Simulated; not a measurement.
**Co_Mg (−1) in a 72-atom cell of MgF2 (P4_2/mnm)**

How does the lattice of MgF2 (P4_2/mnm) respond to Co_Mg at charge −1, and which states lie at the filling edge? The model is a cell of 72 host atoms with 1 Mg taken out and 1 Co put in.

Main program and level: unnamed code; plane-wave PAW DFT, PBEsol; relaxation and single points of a defect supercell at fixed charge in a uniform background.

## 1. Set-up

The cell holds 72 atoms: 23 Mg, 48 F and 1 Co. Cell: a = 9.279 Å, b = 9.279 Å, c = 9.191 Å, α = 90.0°, β = 90.0°, γ = 90.0°. It derives from MgF2 (space group P4_2/mnm). Nearest the centre at fractional (0.500, 0.500, 0.667): Co68 at 0.00 Å, F15 at 1.99 Å, F71 at 1.99 Å, F28 at 2.00 Å, F54 at 2.00 Å, F34 at 2.00 Å, F48 at 2.00 Å, Mg62 at 3.06 Å. The cell carries charge −1.

Screening for the image-charge correction: ε∞ = (2.03, 2.03, 2.06), ε0 = (5.73, 5.73, 4.84), from a response run on this crystal (DFPT, PBEsol) at that run's own cell.

The cell's shortest repeat is 9.2 Å.

## 2. Relaxation, PBEsol

Each atom starts 0.05 Å or so off its site in a random direction: a symmetric start keeps its symmetry, and would miss off-centre moves and Jahn–Teller distortions. Forces are taken at one point at (¼, ¼, ¼). The cell holds 1 electron more than the neutral one, with a uniform background that keeps it neutral on the whole.

A first try with fixed occupations did not converge (100 cycles in all, 57 s). This run has a Fermi–Dirac width of 0.01 eV.

Contents of qm1.relax_smeared/input.yaml:

```yaml
crystal:
  lattice:
    - [9.27873723, 0.0, 0.0]
    - [0.0, 9.27873723, 0.0]
    - [0.0, 0.0, 9.19092355]
  atoms:
    - { symbol: Mg, position: [0.25, 0.25, 0.16666667] }
    - { symbol: Mg, position: [0.0, 0.0, 0.0] }
    - { symbol: F, position: [0.34826869, 0.34826869, 0.0] }
    - { symbol: F, position: [0.40173131, 0.09826869, 0.16666667] }
    - { symbol: F, position: [0.15173131, 0.15173131, 0.0] }
    - { symbol: F, position: [0.09826869, 0.40173131, 0.16666667] }
    - { symbol: Mg, position: [0.25, 0.25, 0.5] }
    - { symbol: Mg, position: [0.0, 0.0, 0.33333333] }
    - { symbol: F, position: [0.34826869, 0.34826869, 0.33333333] }
    - { symbol: F, position: [0.40173131, 0.09826869, 0.5] }
    - { symbol: F, position: [0.15173131, 0.15173131, 0.33333333] }
    - { symbol: F, position: [0.09826869, 0.40173131, 0.5] }
    - { symbol: Mg, position: [0.25, 0.25, 0.83333333] }
    - { symbol: Mg, position: [0.0, 0.0, 0.66666667] }
    - { symbol: F, position: [0.34826869, 0.34826869, 0.66666667] }
    - { symbol: F, position: [0.40173131, 0.09826869, 0.83333333] }
    - { symbol: F, position: [0.15173131, 0.15173131, 0.66666667] }
    - { symbol: F, position: [0.09826869, 0.40173131, 0.83333333] }
    - { symbol: Mg, position: [0.25, 0.75, 0.16666667] }
    - { symbol: Mg, position: [0.0, 0.5, 0.0] }
    - { symbol: F, position: [0.34826869, 0.84826869, 0.0] }
    - { symbol: F, position: [0.40173131, 0.59826869, 0.16666667] }
    - { symbol: F, position: [0.15173131, 0.65173131, 0.0] }
    - { symbol: F, position: [0.09826869, 0.90173131, 0.16666667] }
    - { symbol: Mg, position: [0.25, 0.75, 0.5] }
    - { symbol: Mg, position: [0.0, 0.5, 0.33333333] }
    - { symbol: F, position: [0.34826869, 0.84826869, 0.33333333] }
    - { symbol: F, position: [0.40173131, 0.59826869, 0.5] }
    - { symbol: F, position: [0.15173131, 0.65173131, 0.33333333] }
    - { symbol: F, position: [0.09826869, 0.90173131, 0.5] }
    - { symbol: Mg, position: [0.25, 0.75, 0.83333333] }
    - { symbol: Mg, position: [0.0, 0.5, 0.66666667] }
    - { symbol: F, position: [0.34826869, 0.84826869, 0.66666667] }
    - { symbol: F, position: [0.40173131, 0.59826869, 0.83333333] }
    - { symbol: F, position: [0.15173131, 0.65173131, 0.66666667] }
    - { symbol: F, position: [0.09826869, 0.90173131, 0.83333333] }
    - { symbol: Mg, position: [0.75, 0.25, 0.16666667] }
    - { symbol: Mg, position: [0.5, 0.0, 0.0] }
    - { symbol: F, position: [0.84826869, 0.34826869, 0.0] }
    - { symbol: F, position: [0.90173131, 0.09826869, 0.16666667] }
    - { symbol: F, position: [0.65173131, 0.15173131, 0.0] }
    - { symbol: F, position: [0.59826869, 0.40173131, 0.16666667] }
    - { symbol: Mg, position: [0.75, 0.25, 0.5] }
    - { symbol: Mg, position: [0.5, 0.0, 0.33333333] }
    - { symbol: F, position: [0.84826869, 0.34826869, 0.33333333] }
    - { symbol: F, position: [0.90173131, 0.09826869, 0.5] }
    - { symbol: F, position: [0.65173131, 0.15173131, 0.33333333] }
    - { symbol: F, position: [0.59826869, 0.40173131, 0.5] }
    - { symbol: Mg, position: [0.75, 0.25, 0.83333333] }
    - { symbol: Mg, position: [0.5, 0.0, 0.66666667] }
    - { symbol: F, position: [0.84826869, 0.34826869, 0.66666667] }
    - { symbol: F, position: [0.90173131, 0.09826869, 0.83333333] }
    - { symbol: F, position: [0.65173131, 0.15173131, 0.66666667] }
    - { symbol: F, position: [0.59826869, 0.40173131, 0.83333333] }
    - { symbol: Mg, position: [0.75, 0.75, 0.16666667] }
    - { symbol: Mg, position: [0.5, 0.5, 0.0] }
    - { symbol: F, position: [0.84826869, 0.84826869, 0.0] }
    - { symbol: F, position: [0.90173131, 0.59826869, 0.16666667] }
    - { symbol: F, position: [0.65173131, 0.65173131, 0.0] }
    - { symbol: F, position: [0.59826869, 0.90173131, 0.16666667] }
    - { symbol: Mg, position: [0.75, 0.75, 0.5] }
    - { symbol: Mg, position: [0.5, 0.5, 0.33333333] }
    - { symbol: F, position: [0.84826869, 0.84826869, 0.33333333] }
    - { symbol: F, position: [0.90173131, 0.59826869, 0.5] }
    - { symbol: F, position: [0.65173131, 0.65173131, 0.33333333] }
    - { symbol: F, position: [0.59826869, 0.90173131, 0.5] }
    - { symbol: Mg, position: [0.75, 0.75, 0.83333333] }
    - { symbol: Co, position: [0.5, 0.5, 0.66666667] }
    - { symbol: F, position: [0.84826869, 0.84826869, 0.66666667] }
    - { symbol: F, position: [0.90173131, 0.59826869, 0.83333333] }
    - { symbol: F, position: [0.65173131, 0.65173131, 0.66666667] }
    - { symbol: F, position: [0.59826869, 0.90173131, 0.83333333] }
  host:
    repeats: [2, 2, 3]
    atoms:
      - { symbol: Mg, position: [0.5, 0.5, 0.5] }
      - { symbol: Mg, position: [0.0, 0.0, 0.0] }
      - { symbol: F, position: [0.69653738, 0.69653738, 0.0] }
      - { symbol: F, position: [0.80346262, 0.19653738, 0.5] }
      - { symbol: F, position: [0.30346262, 0.30346262, 0.0] }
      - { symbol: F, position: [0.19653738, 0.80346262, 0.5] }
total_charge: -1
basis:
  ecutwfc: 420
  xc_grid: 2
hamiltonian:
  xc: pbesol
  pseudopotentials: { kind: paw, paw: { folder: soft_1 }, xc_functional: pbe }
kpoints:
  mp_grid: { grid: [1, 1, 1], shift: [0.25, 0.25, 0.25] }
scf:
  occupations: { method: fermi_dirac, width: 0.01 }
  max_iter: 100
output:
  forces: true
  charged_corrections:
    epsilon: [2.03, 2.03, 2.06]
    static_epsilon: [5.73, 5.73, 4.84]
    defect_position: [0.5, 0.5, 0.666667]
relax:
  f_tol: 0.02
  max_steps: 80
  random_displacement: { amplitude: 0.05, seed: 8829 }
checkpoint:
  write: "../qm1.relax_smeared.run"
  compress: false
  write_wavefunctions: true
  write_every: 100000
```

Launch:

```bash
$ dft run input.yaml --threads 4 --pin off --max-ram 15073MiB --backend cpu --events-out ev --progress --plain --runs-dir out
```

Numbers of over 12 decimals in the logs are rounded to 6 here.

Log:

```text
[... repeated set-up lines and file paths are left out, and long positions are rounded to six places ...]
Engine: dft, x86_64-unknown-linux-gnu
Pseudopotentials: kind: paw
Pseudopotential: Mg, paw, valence charge 10, recommended cutoff 420 eV (normal), soft_1/Mg.paw
Pseudopotential: F, paw, valence charge 7, recommended cutoff 420 eV (normal), soft_1/F.paw
Pseudopotential: Co, paw, valence charge 17, recommended cutoff 420 eV (normal), soft_1/Co.paw
Functional definition: PBEsol
  exchange = pbesol_x
  correlation = pbesol_c
Crystal: 72 atoms, lattice volume = 791.292 Å³
Basis set: ecut = 420 eV, 15483 PW (Γ), exchange–correlation on 128×128×128 points (8 copies of the dense FFT grid, shifted against one another)
Bands: 364, of which v1, the nominal top of the filled ones, is band 292 counted from 1 (291 counted from 0)
Symmetry: 1 space group operations
k-points: 1
Non-local potential: Mg, projectors of the file, l = 0: 3, l = 1: 2, l = 2: 1
Non-local potential: F, projectors of the file, l = 0: 2, l = 1: 2, l = 2: 1
Non-local potential: Co, projectors of the file, l = 0: 3, l = 1: 2, l = 2: 3, l = 3: 1
PAW form: soft (Blöchl's): semilocal exchange-correlation on the pseudo side does not see the compensation charge
PAW frozen core: Mg, regenerated for the run's functional, and the local potential with it (the file was generated under x = pbe(κ = 0.804, μ = 0.219515), c = pbe(β = 0.066725))
PAW frozen core: F, regenerated for the run's functional, and the local potential with it (the file was generated under x = pbe(κ = 0.804, μ = 0.219515), c = pbe(β = 0.066725))
PAW frozen core: Co, regenerated for the run's functional, and the local potential with it (the file was generated under x = pbe(κ = 0.804, μ = 0.219515), c = pbe(β = 0.066725))
PAW one-centre angular grid: Mg, 110 points (default); XC on 64 Gauss nodes
PAW one-centre angular grid: F, 110 points (default); XC on 64 Gauss nodes
PAW one-centre angular grid: Co, 590 points (default); XC on 64 Gauss nodes
Initial density: superposition of atomic densities (chi_scale 0.1, normalization cell, long waves kept (reshape's long-wave potential 0.27 eV rms))
Initial wavefunctions: pseudopotential atomic-orbital guess
Functional: x = pbesol(κ = 0.804, μ = 0.123457), c = pbesol(β = 0.046)
SCF iter   1: F=—  HF=-87657.021042 eV  |F-HF|=—  |Δ(HF+E_count)|=         —  Δρ=1.97e-1  dr2=2.69e2  ethr=3.10e-3  ⟨swp⟩=6.0  Hψ=1413  notcnv=0  defer=18
preconditioner: auto → Resta (q_TF=auto, 2.594 Å⁻¹)  ε∞=3.1  [insulator: Δε(μ)=0.170 eV  Ē_g=18.198 eV  σ=0.010 eV  W_gap=1.00  n_scr=250 (ndim 8)  ℏωp=26.1 eV  f_vac=0.005  D(μ)=0.08/eV (n_scr^D=0)  ε∞_Penn≈3.1]
SCF iter   2: F=—  HF=-87649.169148 eV  |F-HF|=—  |Δ(HF+E_count)|=    7.85e0  Δρ=2.83e-1  dr2=6.81e2  ethr=3.10e-3  ⟨swp⟩=4.0  Hψ=929  notcnv=0  defer=65  recentre
SCF iter   3: F=—  HF=-87614.379452 eV  |F-HF|=—  |Δ(HF+E_count)|=    3.48e1  Δρ=1.16e-1  dr2=1.08e2  ethr=3.10e-3  ⟨swp⟩=3.0  Hψ=985  notcnv=0  defer=67
SCF iter   4: F=—  HF=-87598.216781 eV  |F-HF|=—  |Δ(HF+E_count)|=    1.62e1  Δρ=3.79e-2  dr2=1.06e1  ethr=3.10e-3  ⟨swp⟩=3.0  Hψ=721  notcnv=0  defer=67
SCF iter   5: F=—  HF=-87596.838708 eV  |F-HF|=—  |Δ(HF+E_count)|=    1.38e0  Δρ=3.53e-2  dr2=4.88e0  ethr=1.82e-3  ⟨swp⟩=2.0  Hψ=716  notcnv=0  defer=67
SCF iter   6: F=—  HF=-87596.383628 eV  |F-HF|=—  |Δ(HF+E_count)|=   4.55e-1  Δρ=6.08e-2  dr2=3.14e1  ethr=8.36e-4  ⟨swp⟩=2.0  Hψ=716  notcnv=0  defer=67  recentre
SCF iter   7: F=—  HF=-87596.182619 eV  |F-HF|=—  |Δ(HF+E_count)|=   2.01e-1  Δρ=3.27e-2  dr2=4.50e0  ethr=8.36e-4  ⟨swp⟩=2.0  Hψ=692  notcnv=0  defer=67
SCF iter   8: F=—  HF=-87595.680945 eV  |F-HF|=—  |Δ(HF+E_count)|=   5.02e-1  Δρ=2.87e-2  dr2=4.08e0  ethr=7.71e-4  ⟨swp⟩=2.0  Hψ=428  notcnv=0  defer=67
SCF iter   9: F=—  HF=-87595.742797 eV  |F-HF|=—  |Δ(HF+E_count)|=   6.19e-2  Δρ=3.10e-2  dr2=4.25e0  ethr=6.99e-4  ⟨swp⟩=1.0  Hψ=297  notcnv=0  defer=67
SCF iter  10: F=—  HF=-87595.427531 eV  |F-HF|=—  |Δ(HF+E_count)|=   3.15e-1  Δρ=2.66e-2  dr2=2.78e0  ethr=6.99e-4  ⟨swp⟩=2.0  Hψ=565  notcnv=0  defer=67
SCF iter  11: F=—  HF=-87595.548146 eV  |F-HF|=—  |Δ(HF+E_count)|=   1.21e-1  Δρ=2.86e-2  dr2=2.73e0  ethr=4.76e-4  ⟨swp⟩=2.0  Hψ=424  notcnv=0  defer=67
SCF iter  12: F=—  HF=-87595.382823 eV  |F-HF|=—  |Δ(HF+E_count)|=   1.65e-1  Δρ=4.36e-2  dr2=1.78e1  ethr=4.68e-4  ⟨swp⟩=2.0  Hψ=306  notcnv=0  defer=67  recentre
SCF iter  13: F=—  HF=-87595.410069 eV  |F-HF|=—  |Δ(HF+E_count)|=   2.72e-2  Δρ=2.75e-2  dr2=2.71e0  ethr=4.68e-4  ⟨swp⟩=3.0  Hψ=425  notcnv=0  defer=64
SCF iter  14: F=—  HF=-87595.160896 eV  |F-HF|=—  |Δ(HF+E_count)|=   2.49e-1  Δρ=1.57e-2  dr2=1.39e0  ethr=4.64e-4  ⟨swp⟩=2.0  Hψ=301  notcnv=0  defer=64
SCF iter  15: F=—  HF=-87595.165165 eV  |F-HF|=—  |Δ(HF+E_count)|=   4.27e-3  Δρ=2.01e-2  dr2=1.58e0  ethr=2.38e-4  ⟨swp⟩=1.0  Hψ=419  notcnv=0  defer=64
SCF iter  16: F=—  HF=-87595.141890 eV  |F-HF|=—  |Δ(HF+E_count)|=   2.33e-2  Δρ=1.44e-2  dr2=9.53e-1  ethr=2.38e-4  ⟨swp⟩=1.0  Hψ=300  notcnv=0  defer=64
SCF iter  17: F=—  HF=-87595.138522 eV  |F-HF|=—  |Δ(HF+E_count)|=   3.37e-3  Δρ=1.56e-2  dr2=9.38e-1  ethr=1.63e-4  ⟨swp⟩=1.0  Hψ=300  notcnv=0  defer=64
SCF iter  18: F=—  HF=-87595.123100 eV  |F-HF|=—  |Δ(HF+E_count)|=   1.54e-2  Δρ=6.11e-3  dr2=3.44e-1  ethr=1.61e-4  ⟨swp⟩=1.0  Hψ=300  notcnv=0  defer=64
SCF iter  19: F=—  HF=-87595.126455 eV  |F-HF|=—  |Δ(HF+E_count)|=   3.35e-3  Δρ=9.96e-3  dr2=3.92e-1  ethr=5.90e-5  ⟨swp⟩=1.0  Hψ=300  notcnv=0  defer=64
SCF iter  20: F=—  HF=-87595.123002 eV  |F-HF|=—  |Δ(HF+E_count)|=   3.45e-3  Δρ=5.23e-3  dr2=2.14e-1  ethr=5.90e-5  ⟨swp⟩=1.0  Hψ=419  notcnv=0  defer=64
SCF iter  21: F=—  HF=-87595.121659 eV  |F-HF|=—  |Δ(HF+E_count)|=   1.34e-3  Δρ=2.86e-3  dr2=7.67e-2  ethr=3.66e-5  ⟨swp⟩=1.0  Hψ=300  notcnv=0  defer=64
SCF iter  22: F=—  HF=-87595.121030 eV  |F-HF|=—  |Δ(HF+E_count)|=   6.29e-4  Δρ=1.29e-3  dr2=1.50e-2  ethr=1.31e-5  ⟨swp⟩=1.0  Hψ=300  notcnv=0  defer=64
SCF iter  23: F=—  HF=-87595.120928 eV  |F-HF|=—  |Δ(HF+E_count)|=   1.02e-4  Δρ=1.07e-4  dr2=6.94e-5  ethr=2.56e-6  ⟨swp⟩=1.0  Hψ=300  notcnv=0  defer=64
SCF iter  24: F=—  HF=-87595.122722 eV  |F-HF|=—  |Δ(HF+E_count)|=   1.79e-3  Δρ=1.05e-4  dr2=5.03e-5  ethr=1.19e-8  ⟨swp⟩=2.0  Hψ=305  notcnv=0  defer=64
SCF iter  25: F=—  HF=-87595.122722 eV  |F-HF|=—  |Δ(HF+E_count)|=   4.32e-7  Δρ=2.68e-4  dr2=5.26e-4  ethr=8.61e-9  ⟨swp⟩=2.0  Hψ=305  notcnv=0  defer=64  recentre
SCF iter  26: F=—  HF=-87595.122712 eV  |F-HF|=—  |Δ(HF+E_count)|=   9.96e-6  Δρ=7.37e-5  dr2=5.34e-5  ethr=8.61e-9  ⟨swp⟩=2.0  Hψ=301  notcnv=0  defer=64
SCF iter  27: F=-87595.122705 eV  HF=-87595.122709 eV  |F-HF|=4.56e-6  |Δ(HF+E_count)|=   2.54e-6  Δρ=3.67e-5  dr2=5.14e-6  ethr=1.71e-9  ⟨swp⟩=2.0  Hψ=961  notcnv=0
SCF 1 converged in 27 iterations: F = -87595.122705 eV  dr2 = 5.14e-6
  greatest PAW one-centre occupation: 1.003 electrons in one spin orbital (limit 2), on the Co atom at site 67 (counted from 0), in its partial waves of l = 1
relax step   1: F+E_penalty+E_count = -87595.12270451 eV  Δ(F+E_penalty+E_count) = +0.000e0 eV  max|allowed force component| = 1.316e0 eV/Å  Δτ_max = 0.0000 Å  (27 SCF iters, dr2 threshold 1.00e-5 eV, accepted)
[... the SCF cycles and remarks between the steps are left out from here to the last step ...]
relax step   2: F+E_penalty+E_count = -87595.76149903 eV  Δ(F+E_penalty+E_count) = -6.388e-1 eV  max|allowed force component| = 1.005e0 eV/Å  Δτ_max = 0.0479 Å  (20 SCF iters, dr2 threshold 1.00e-4 eV, accepted)
relax step   3: F+E_penalty+E_count = -87596.44939295 eV  Δ(F+E_penalty+E_count) = -6.879e-1 eV  max|allowed force component| = 1.613e-1 eV/Å  Δτ_max = 0.1744 Å  (17 SCF iters, dr2 threshold 6.31e-5 eV, accepted)
relax step   4: F+E_penalty+E_count = -87596.47644351 eV  Δ(F+E_penalty+E_count) = -2.705e-2 eV  max|allowed force component| = 2.094e-2 eV/Å  Δτ_max = 0.0277 Å  (16 SCF iters, dr2 threshold 1.63e-6 eV, accepted)
SCF iter   1: F=—  HF=-87596.476632 eV  |F-HF|=—  |Δ(HF+E_count)|=         —  Δρ=5.33e-3  dr2=6.49e-2  ethr=5.67e-6  ⟨swp⟩=5.0  Hψ=849  notcnv=0  defer=67
SCF iter   2: F=—  HF=-87597.049094 eV  |F-HF|=—  |Δ(HF+E_count)|=   5.72e-1  Δρ=2.78e-2  dr2=1.68e0  ethr=5.67e-6  ⟨swp⟩=3.0  Hψ=717  notcnv=0  defer=67  recentre
SCF iter   3: F=—  HF=-87596.524239 eV  |F-HF|=—  |Δ(HF+E_count)|=   5.25e-1  Δρ=2.10e-2  dr2=9.86e-1  ethr=5.67e-6  ⟨swp⟩=3.0  Hψ=595  notcnv=0  defer=67
SCF iter   4: F=—  HF=-87596.484741 eV  |F-HF|=—  |Δ(HF+E_count)|=   3.95e-2  Δρ=1.34e-2  dr2=4.04e-1  ethr=5.67e-6  ⟨swp⟩=2.0  Hψ=421  notcnv=0  defer=67
SCF iter   5: F=—  HF=-87596.475466 eV  |F-HF|=—  |Δ(HF+E_count)|=   9.27e-3  Δρ=2.05e-3  dr2=9.71e-3  ethr=5.67e-6  ⟨swp⟩=2.0  Hψ=298  notcnv=0  defer=67
SCF iter   6: F=—  HF=-87596.476509 eV  |F-HF|=—  |Δ(HF+E_count)|=   1.04e-3  Δρ=5.41e-3  dr2=6.45e-2  ethr=1.66e-6  ⟨swp⟩=2.0  Hψ=301  notcnv=0  defer=67  recentre
SCF iter   7: F=—  HF=-87596.475238 eV  |F-HF|=—  |Δ(HF+E_count)|=   1.27e-3  Δρ=4.26e-4  dr2=3.63e-4  ethr=1.66e-6  ⟨swp⟩=1.0  Hψ=297  notcnv=0  defer=67
SCF iter   8: F=—  HF=-87596.475432 eV  |F-HF|=—  |Δ(HF+E_count)|=   1.94e-4  Δρ=2.23e-3  dr2=1.11e-2  ethr=6.22e-8  ⟨swp⟩=2.0  Hψ=302  notcnv=0  defer=67
SCF iter   9: F=—  HF=-87596.475263 eV  |F-HF|=—  |Δ(HF+E_count)|=   1.69e-4  Δρ=9.66e-4  dr2=2.06e-3  ethr=6.22e-8  ⟨swp⟩=2.0  Hψ=298  notcnv=0  defer=67
SCF iter  10: F=—  HF=-87596.475208 eV  |F-HF|=—  |Δ(HF+E_count)|=   5.49e-5  Δρ=1.87e-4  dr2=7.58e-5  ethr=6.22e-8  ⟨swp⟩=1.0  Hψ=297  notcnv=0  defer=67
SCF iter  11: F=—  HF=-87596.476846 eV  |F-HF|=—  |Δ(HF+E_count)|=   1.64e-3  Δρ=5.91e-5  dr2=7.44e-6  ethr=1.30e-8  ⟨swp⟩=1.0  Hψ=297  notcnv=0  defer=67
SCF iter  12: F=—  HF=-87596.476846 eV  |F-HF|=—  |Δ(HF+E_count)|=   9.09e-8  Δρ=6.40e-6  dr2=1.21e-7  ethr=1.27e-9  ⟨swp⟩=1.0  Hψ=297  notcnv=0  defer=67
SCF iter  13: F=-87596.476846 eV  HF=-87596.476846 eV  |F-HF|=2.44e-8  |Δ(HF+E_count)|=   1.78e-9  Δρ=3.22e-6  dr2=2.36e-8  ethr=1.71e-11  ⟨swp⟩=3.0  Hψ=954  notcnv=0
SCF 5 converged in 13 iterations: F = -87596.476846 eV  dr2 = 2.36e-8
relax step   5: F+E_penalty+E_count = -87596.47684595 eV  Δ(F+E_penalty+E_count) = -4.024e-4 eV  max|allowed force component| = 6.482e-3 eV/Å  Δτ_max = 0.0040 Å  (13 SCF iters, accepted)
NSCF: frozen V_eff on 1 k-points
the band table was solved once a step of the walk had ended and its energy, with any forces and stress, was formed, with the checks that follow a solve (1345 applications of the Hamiltonian). They found nothing against the state; [...]
SCF converged after 13 iterations
Free energy (F): -87596.476846 eV
Harris-Foulkes:  -87596.476846 eV  (|F-HF|=2.44e-8)
Internal energy: -87596.449350 eV  (E = F + TS)
E sigma→0 (E₀):  -87596.463098 eV
Entropy (-TS):   -0.027496 eV (-0.382 meV/atom)
Fermi energy:    9.341541 eV
--- Per-component energies (eV) ---
  E_band       = -9908.352024
  E_kinetic    = 11483.187607
  E_local      = -68487.596759  (includes V_loc(G=0)·N_el)
  E_nonlocal   = 9153.519550
  E_hartree    = 24324.273593
  E_xc         = -4375.897750
  E_vxc        = -5652.094557  (∫ρ·V_xc dr)
  E_paw        = -17741.577635  (= ΣΔE_a)
  E_vpaw       = -5053.947117  (= ΣTr[D̂ρ^β])
  E_aug_tail   = 0.029836  (compensation charges beyond the density's cutoff)
  E_ewald      = -41955.967293
  E_core_change = 3.579501  (= ΣΔE_core)
  E_smearing   = -0.027496  (= −TS)
  E_closure    = -0.000000  (closes the sum)
  E_deformation_potential = -12.916741  (in the stress; not in F)
  Σ components = -87596.476846   (vs F -87596.476846, Δ=0.00e0)
--- Forces (eV/Å), atoms counted from 1 ---
  atom   1  Mg     0.00030232     0.00083737    -0.00065545
  atom   2  Mg    -0.00012924    -0.00043782     0.00089552
  [... 12 atoms left out ...]
  atom  15  F     -0.00279906    -0.00334717     0.00017097
  [... 12 atoms left out ...]
  atom  28  F      0.00014120     0.00076326     0.00037248
  [... 5 atoms left out ...]
  atom  34  F      0.00008702     0.00067058    -0.00196659
  atom  35  F      0.00067104     0.00066555    -0.00124693
  [... 12 atoms left out ...]
  atom  48  F      0.00092006    -0.00222658     0.00062614
  [... 5 atoms left out ...]
  atom  54  F      0.00075951    -0.00212365    -0.00189236
  [... 1 atom left out ...]
  atom  56  Mg     0.00040416     0.00208438     0.00272843
  [... 5 atoms left out ...]
  atom  62  Mg     0.00045884     0.00128966    -0.00648252
  [... 5 atoms left out ...]
  atom  68  Co     0.00012196     0.00065205     0.00509935
  [... 2 atoms left out ...]
  atom  71  F      0.00133694     0.00279818    -0.00145148
  [... 1 atom left out ...]
  max |Σ_I F_I| component: 2.75e-5 eV/Å
--- Charged-cell corrections in eV (Makov–Payne, q = -1.000 e, ε = [5.730, 5.730, 4.840]) ---
  F (periodic)     = -87596.476846  (uncorrected; the corrections below are reported, never added to it)
  E_corr1          = +0.406973  (monopole, q²α_M/2ε̄L, of the cell on which ε is isotropic)
  F Makov-Payne    = -87596.069873  (F + E_corr1; no measured alignment; for a localised charge, not one spread in a band: unchecked)
  no potential alignment in this run, which stands beside a crystal: run the host's input off dft write-host-input, and read the two finished runs by dft place-levels (neither reads a slab, a wire or a sheet, whose cell leaves a vacuum)
--- Band table (eV) ---
  k-point 0: bands = ["-84.3277", "-68.3515", "-68.3502", "-68.3360", [... 356 left out ...] "17.8089", "17.8849", "17.8983", "17.9543"]
--- Relaxed structure (5 steps of the walk, 5 accepted, 0 SCFs on fresh bases) ---
  F+E_penalty+E_count = -87596.47684595 eV   max|allowed force component| = 6.482e-3 eV/Å
  atoms:
    - { symbol: Mg, position: [0.250067, 0.249971, 0.167110] }
    - { symbol: Mg, position: [0.000406, 0.000252, 0.000203] }
    [... 12 atoms left out ...]
    - { symbol: F, position: [0.344974, 0.344886, 0.667048] }
    [... 12 atoms left out ...]
    - { symbol: F, position: [0.395293, 0.605531, 0.481360] }
    [... 5 atoms left out ...]
    - { symbol: F, position: [0.395340, 0.604981, 0.852286] }
    - { symbol: F, position: [0.148404, 0.654849, 0.667048] }
    [... 12 atoms left out ...]
    - { symbol: F, position: [0.605466, 0.395564, 0.481941] }
    [... 5 atoms left out ...]
    - { symbol: F, position: [0.605451, 0.395055, 0.852840] }
    [... 1 atom left out ...]
    - { symbol: Mg, position: [0.500374, 0.500207, -0.000738] }
    [... 5 atoms left out ...]
    - { symbol: Mg, position: [0.500385, 0.500300, 0.335004] }
    [... 5 atoms left out ...]
    - { symbol: Co, position: [0.500389, 0.500271, 0.667027] }
    [... 2 atoms left out ...]
    - { symbol: F, position: [0.655820, 0.655654, 0.667129] }
    [... 1 atom left out ...]
```

It took 82 s on 4 threads of Intel Xeon 6975P-C (Granite Rapids), shared host; peak memory 1.9 GiB; 4.8 min of CPU time.

[end of part 1 of 2]

[Logs are printed without paths, hosts, clocks, repeated set-up lines and the standing remarks that a program may print on its own settings, such as how far it seeks lower states.]

[Hosts, paths, dates, database ids (printed as entryN), source tags and the programs' standing remarks are cut or masked in the printed files.]

[A defect's name tells the site on which it was built; relaxed atoms can leave that site.]

[For some hosts the program warned that the k-mesh of the response run may be too coarse for force constants and the static dielectric constant; such warnings are not shown here.]
